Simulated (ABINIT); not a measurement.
# Quasiparticle gap of GaP (F-43m) in ABINIT, part 3 of 3

Aim: the G0W0 gap of GaP (F-43m) on PBE, step by step.

ABINIT 10.8.3; PBE and many-body steps on it, plane waves. Known limits of the many-body steps: not at the basis limit; exchange with frozen shells missing; no spin-orbit coupling; coarse k mesh.

So far. Step 3 (Bands along the symmetry lines): The gap is 1.593 eV, −0.060 eV from the run before at this level. Step 4 (Empty states on the mesh, 4×4×4 mesh, 36 bands): On this mesh the gap is 1.653 eV.

## Step 5: Screening, 4×4×4 mesh, 32 bands, screening to 87.1 eV

The RPA dielectric matrix is built and inverted for each q.

This step: RPA screening on PBE, plane waves, norm-conserving pseudopotentials.

The input, run.abi:

```
acell 3*1.0 Angstrom
rprim 
  0.000000000000 2.725250000000 2.725250000000
  2.725250000000 0.000000000000 2.725250000000
  2.725250000000 2.725250000000 0.000000000000
ntypat 2
znucl 31 15
natom 2
typat 1 2
xred 
  0.000000000000 0.000000000000 0.000000000000
  0.250000000000 0.250000000000 0.250000000000
pp_dirpath "pseudos"
pseudos "Ga.upf, P.upf"
ecut 36
ngkpt 4 4 4
nshiftk 1
shiftk 0 0 0
kptopt 1
chksymbreak 0
istwfk *1
occopt 1
irdwfk 1
optdriver 3
nband 32
ecuteps 3.2
inclvkb 2
awtr 1
symchi 1
indata_prefix "in"
outdata_prefix "out"
tmpdata_prefix "tmp"
```

Started as:

```sh
OMP_NUM_THREADS=1 mpirun -n 4 abinit run.abi > log
```

Numbers of over 12 decimals in the logs are rounded to 6 here.

Output:

```text
.Version 10.8.3 of ABINIT. v10.8.2 released Aug 2026.

 Symmetries : space group F-4 3 m (#216); Bravais cF (face-center cubic)
[... echo of the input left out ...]
== DATASET  1 ==================================================================
-   mpi_nproc: 4, omp_nthreads: 1 (-1 if OMP is not activated)

--- !DatasetInfo
iteration_state: {dtset: 1, }
dimensions: {natom: 2, nkpt: 8, mband: 32, nsppol: 1, nspinor: 1, nspden: 1, mpw: 2832, }
cutoff_energies: {ecut:  36.0, pawecutdg:  -1.0, }
electrons: {nelect:   1.80000000E+01, charge:   0.00000000E+00, occopt:   1.00000000E+00, tsmear:   1.00000000E-02, }

 SCREENING: Calculation of the susceptibility and dielectric matrices

 Based on a program developped by R.W. Godby, V. Olevano, G. Onida, and L. Reining.
 Incorporated in ABINIT by V. Olevano, G.-M. Rignanese, and M. Torrent.
.Using double precision arithmetic ; gwpc =  8

[... cell and pseudopotentials left out ...]
--------------------------------------------------------------------------------

 ==== K-mesh for the wavefunctions ====
 Number of points in the irreducible wedge :     8
[... list of points left out ...]
 Together with 24 symmetry operations and time-reversal symmetry
 yields    64 points in the full Brillouin Zone.

 ==== Q-mesh for the screening function ====
 Number of points in the irreducible wedge :     8
[... list of points left out ...]
 Together with 24 symmetry operations and time-reversal symmetry
 yields    64 points in the full Brillouin Zone.

 setmesh: FFT mesh size selected  =    25x   25x   25
          total number of points  =        15625

 vcoul_init : cutoff-mode = AUXILIARY_FUNCTION
 q-points for optical limit:   1
     1)      0.000010    0.000020    0.000030

- screening: taking advantage of time-reversal symmetry
- Maximum band index for partially occupied states nbvw = 9
- Remaining bands to be divided among processors   nbcw = 23
- Number of bands treated by each node ~5

 Number of electrons calculated from density =   18.0000; Expected =   18.0000
 average of density, n =  0.065891
 r_s =    1.5359
 omega_plasma =   24.7610 [eV]

 calculating chi0 at frequencies [eV] :
  1    0.000000E+00    0.000000E+00
  2    0.000000E+00    2.476105E+01

--------------------------------------------------------------------------------
  q-point number  1        q = ( 0.000000, 0.000000, 0.000000) [r.l.u.]
--------------------------------------------------------------------------------
[... chi0 elements left out ...]
 For q-point:  0.000010 0.000020 0.000030
  dielectric constant =  18.0077
  dielectric constant without local fields =  19.5734

  Average fulfillment of the sum rule on Im[epsilon] for q-point    1 :     32.87  [%]
[... wings left out ...]
  q-point number  2        q = ( 0.250000, 0.000000, 0.000000) [r.l.u.]
--------------------------------------------------------------------------------
[... chi0 elements left out ...]
  Average fulfillment of the sum rule on Im[epsilon] for q-point    2 :     46.87  [%]

 [... 6 further q-points ...]
```

Run time: 4.1 s. Hardware: 4 MPI ranks of Intel Xeon Platinum 8488C (Sapphire Rapids), shared host; peak memory 0.45 GiB.

This step gave:

| Item | Value |
| --- | --- |
| ε∞ with local fields, on this mesh, along the program's q direction | 18.01 |
| the same without local fields | 19.57 |
| plasma frequency | 24.76 eV |
| plane waves in the screening matrix | 65 |

Local fields lower ε∞ by 8 %. On a Γ-centred mesh this coarse the value itself is usually too large, while a short band sum pulls it down.

## Step 6: Self-energy, 4×4×4 mesh, 32 bands, screening to 87.1 eV

The self-energy is evaluated for the states that the input lists, and the levels follow from it, in one-shot runs by the linearised quasiparticle equation.

This step: G0W0 on PBE, plane waves, norm-conserving pseudopotentials.

Changes to run.abi since step 5:

```diff
@@ -23,8 +23,17 @@
 irdwfk 1
-optdriver 3
+optdriver 4
 nband 32
+gwcalctyp 0
+ecutsigx 36
+symsigma 1
+nkptgw 2
+kptgw 
+  0.0000000000 0.0000000000 0.0000000000
+  0.5000000000 0.5000000000 0.0000000000
+bdgw 
+  7 13
+  8 11
 ecuteps 3.2
-inclvkb 2
-awtr 1
-symchi 1
+irdscr 1
+ppmodel 1
 indata_prefix "in"
```

Output:

```text
.Version 10.8.3 of ABINIT. v10.8.2 released Aug 2026.

 Symmetries : space group F-4 3 m (#216); Bravais cF (face-center cubic)
[... echo of the input left out ...]
== DATASET  1 ==================================================================
-   mpi_nproc: 4, omp_nthreads: 1 (-1 if OMP is not activated)

--- !DatasetInfo
iteration_state: {dtset: 1, }
dimensions: {natom: 2, nkpt: 8, mband: 32, nsppol: 1, nspinor: 1, nspden: 1, mpw: 2832, }
cutoff_energies: {ecut:  36.0, pawecutdg:  -1.0, }
electrons: {nelect:   1.80000000E+01, charge:   0.00000000E+00, occopt:   1.00000000E+00, tsmear:   1.00000000E-02, }

 SIGMA: Calculation of the GW corrections

 Based on a program developped by R.W. Godby, V. Olevano, G. Onida, and L. Reining.
 Incorporated in ABINIT by V. Olevano, G.-M. Rignanese, and M. Torrent.
.Using double precision arithmetic ; gwpc =  8

[... cell and pseudopotentials left out ...]
--------------------------------------------------------------------------------

 ==== K-mesh for the wavefunctions ====
 Number of points in the irreducible wedge :     8
[... list of points left out ...]
 Together with 24 symmetry operations and time-reversal symmetry
 yields    64 points in the full Brillouin Zone.

 ==== Q-mesh for screening function ====
 Number of points in the irreducible wedge :     8
[... list of points left out ...]
 Together with 24 symmetry operations and time-reversal symmetry
 yields    64 points in the full Brillouin Zone.

 vcoul_init : cutoff-mode = AUXILIARY_FUNCTION
 q-points for optical limit:   1
     1)      0.000010    0.000020    0.000030
 setmesh: FFT mesh size selected  =    40x   40x   40
          total number of points  =        64000

 Number of electrons calculated from density =   18.0000; Expected =   18.0000
 average of density, n =  0.065891
 r_s =    1.5359
 omega_plasma =   24.7610 [eV]

 === KS Band Gaps ===
  >>>> For spin  1
   Minimum direct gap =   1.8169 [eV], located at k-point      :   0.0000  0.0000  0.0000
   Fundamental gap    =   1.6526 [eV], Top of valence bands at :   0.0000  0.0000  0.0000
                                       Bottom of conduction at :   0.5000  0.5000  0.0000
 SIGMA fundamental parameters:
 PLASMON POLE MODEL  1
 number of plane-waves for SigmaX                 2741
 number of plane-waves for SigmaC and W             65
 number of plane-waves for wavefunctions          2741
 number of bands                                    32
 number of independent spin polarizations            1
 number of spinorial components                      1
 number of k-points in IBZ                           8
 number of q-points in IBZ                           8
 number of symmetry operations                      24
 number of k-points in BZ                           64
 number of q-points in BZ                           64
 number of frequencies for dSigma/dE                 9
 frequency step for dSigma/dE [eV]                0.25
 number of omega for Sigma on real axis              0
 max omega for Sigma on real axis  [eV]           0.00
 zcut for avoiding poles [eV]                     0.10

 EPSILON^-1 parameters (SCR file):
 dimension of the eps^-1 matrix on file             65
 dimension of the eps^-1 matrix used                65
 number of plane-waves for wavefunctions          2741
 number of bands                                    32
 number of q-points in IBZ                           8
 number of frequencies                               2
 number of real frequencies                          1
 number of imag frequencies                          1

 matrix elements of self-energy operator (all in [eV])

 Perturbative Calculation

--- !SelfEnergy_ee
iteration_state: {dtset: 1, }
kpoint     : [   0.000,    0.000,    0.000, ]
spin       : 1
KS_gap     :    1.817
QP_gap     :    2.390
Delta_QP_KS:    0.573
data: !SigmaeeData |
     Band     E0 <VxcDFT>   SigX SigC(E0)      Z dSigC/dE  Sig(E)    E-E0       E
        7   4.357 -12.838 -14.651   1.878   0.784  -0.276 -12.788   0.051   4.408
        8   4.357 -12.838 -14.651   1.878   0.784  -0.276 -12.788   0.051   4.408
        9   4.357 -12.838 -14.651   1.878   0.784  -0.276 -12.788   0.051   4.408
       10   6.174 -12.306  -7.906  -3.611   0.791  -0.264 -11.682   0.624   6.798
       11   8.244 -10.862  -6.778  -3.551   0.796  -0.256 -10.438   0.425   8.669
       12   8.244 -10.862  -6.778  -3.551   0.796  -0.256 -10.438   0.425   8.669
       13   8.244 -10.862  -6.778  -3.551   0.796  -0.256 -10.438   0.425   8.669

--- !SelfEnergy_ee
iteration_state: {dtset: 1, }
kpoint     : [   0.500,    0.500,    0.000, ]
spin       : 1
KS_gap     :    4.335
QP_gap     :    5.077
Delta_QP_KS:    0.741
data: !SigmaeeData |
     Band     E0 <VxcDFT>   SigX SigC(E0)      Z dSigC/dE  Sig(E)    E-E0       E
        8   1.674 -11.507 -14.675   2.674   0.772  -0.295 -11.888  -0.381   1.294
        9   1.674 -11.507 -14.675   2.674   0.772  -0.295 -11.888  -0.381   1.294
       10   6.010  -9.355  -5.501  -3.408   0.808  -0.238  -8.994   0.361   6.370
       11   6.179 -10.511  -6.390  -3.457   0.803  -0.245  -9.978   0.533   6.712

== END DATASET(S) ==============================================================
================================================================================

 -outvars: echo values of variables after computation  --------
           etotal      0.0000000000E+00
            nband          32
             nkpt           8
          spgroup         216
 [... the other variables as echoed above ...]

 Calculation completed.
```

Run time: 2.9 s. Hardware: 4 MPI ranks; peak memory 0.14 GiB; 11 s of CPU time.

This step gave:

```yaml
g0w0_gap_on_the_points_computed: 1.962 eV
starting_gap_on_the_mesh: 1.653 eV
k_of_the_valence_top: 0, 0, 0
k_of_the_conduction_bottom: 0.5, 0.5, 0
z_at_the_valence_top: 0.784
z_at_the_conduction_bottom: 0.808
least_direct_g0w0_gap_on_the_computed_points: 2.390 eV
```

The gap on the mesh goes from 1.65 eV to 1.96 eV, a correction of +0.31 eV.

Limits: finite bands, cutoff and mesh; exchange with frozen shells missing; no spin-orbit coupling; coarse k mesh. v1 is the top filled band, c1 the lowest empty one. Levels before and after the correction, in eV, zero at the valence-band top of each column:

|  | conduction bottom | valence top |
| --- | --- | --- |
| Kohn-Sham | 1.65 | 0.00 |
| G0W0 | 1.96 | 0.00 |

|  | level | energy (eV) |
| --- | --- | --- |
| Kohn-Sham | Γ v3-v1 | 0.000 |
| Kohn-Sham | Γ c1 | 1.817 |
| Kohn-Sham | Γ c2-c4 | 3.887 |
| Kohn-Sham | (0.5 0.5 0) v2-v1 | -2.683 |
| Kohn-Sham | (0.5 0.5 0) c1 | 1.653 |
| Kohn-Sham | (0.5 0.5 0) c2 | 1.822 |
| G0W0 | Γ v3-v1 | 0.000 |
| G0W0 | Γ c1 | 2.390 |
| G0W0 | Γ c2-c4 | 4.261 |
| G0W0 | (0.5 0.5 0) v2-v1 | -3.114 |
| G0W0 | (0.5 0.5 0) c1 | 1.962 |
| G0W0 | (0.5 0.5 0) c2 | 2.304 |

## Step 7: Where the time went

Times are wall times on 4 MPI ranks of Intel Xeon Platinum 8488C (Sapphire Rapids), shared host, good to a factor of about two.

```csv
step,time,share,memory (GiB)
ground state,7.4 s,23 %,0.34
bands along the symmetry lines,11 s,35 %,0.31
empty states on the mesh,6.1 s,19 %,0.29
screening,4.1 s,13 %,0.45
self-energy,2.9 s,9 %,0.14
```

## Step 8: Outcome

```yaml
pbe_gap: 1.59 eV, indirect
g0w0_gap_on_the_mesh: 1.96 eV
g0w0_gap_over_the_zone_rigid_shift: 1.90 eV
gw_settings: 4×4×4 mesh, 32 bands, screening to 87.1 eV, Godby-Needs plasmon pole
known_limits: not at the basis limit; exchange with frozen shells missing; no spin-orbit coupling; coarse k mesh
```

**Reading.** G0W0 moves the gap on the mesh from 1.65 eV to 1.96 eV (+0.31 eV), with Z of 0.78 and 0.81 at the edges. The mesh misses the band edges by 0.06 eV in all; a rigid shift gives 1.90 eV for the zone. Local fields lower the RPA ε∞ on this mesh from 19.57 to 18.01; a Γ-centred mesh this coarse tends to raise both, most where the direct gap is narrow, while a short band sum lowers them. Only 2 of the mesh's irreducible points were corrected, so a valley elsewhere could overtake. The dearest step here is «bands along the symmetry lines». Against experiment, by G0W0@PBE: the gap of 1.90 eV lies −0.35 eV from the measured 2.25 ± 0.04 eV (indirect, 300 K, on Si, 2020). The calculation has static nuclei and no excitons; a measured gap holds zero-point and thermal motion, which mostly lowers it. Bands and cutoff are finite, so the gap is not at the basis limit. The miss can reach some tenths of an eV and take either sign; the mesh is an error of its own. In the G0W0 run levels were corrected at 2 k points alone, so a gap called «on the mesh» is the least over those, and an edge elsewhere would be missed. A denser mesh or path gives a starting gap of 1.59 eV: the GW mesh misses a band edge, so its gaps are not the fundamental one. The 4×4×4 mesh is coarse for this cell, which bears on the long-range parts of exchange and screening. The norm-conserving file of at least one element keeps a d shell over frozen s and p shells of the same row. Exchange with those shells is missing from the self-energy, an error of 0.3 to 0.9 eV in cases checked, whose sign depends on which edge lies on those atoms. The many-body steps are scalar-relativistic: spin-orbit coupling is not in them.

[Paths, hosts, dates, memory and timing lines, banners, echoed tables and standing remarks are left out of the program output.]

[Logs are printed without paths, hosts, clocks, repeated set-up lines and the standing remarks that a program may print on its own settings, such as how far it seeks lower states.]

[Runs of the session that timed out or met a known fault of the program may be left out.]

[Hosts, paths, dates, database ids (printed as entryN), source tags and the programs' standing remarks are cut or masked in the printed files.]

[G0W0 gaps are taken among the corrected bands and points alone; a level outside them can change the order at an edge.]

[Where the unnamed code stands beside ABINIT at settings called matched, ABINIT's density can come from a denser mesh and the files from another edition; pairs whose starting gaps differed by over 0.03 eV were left out, so agreement reads better than it is.]
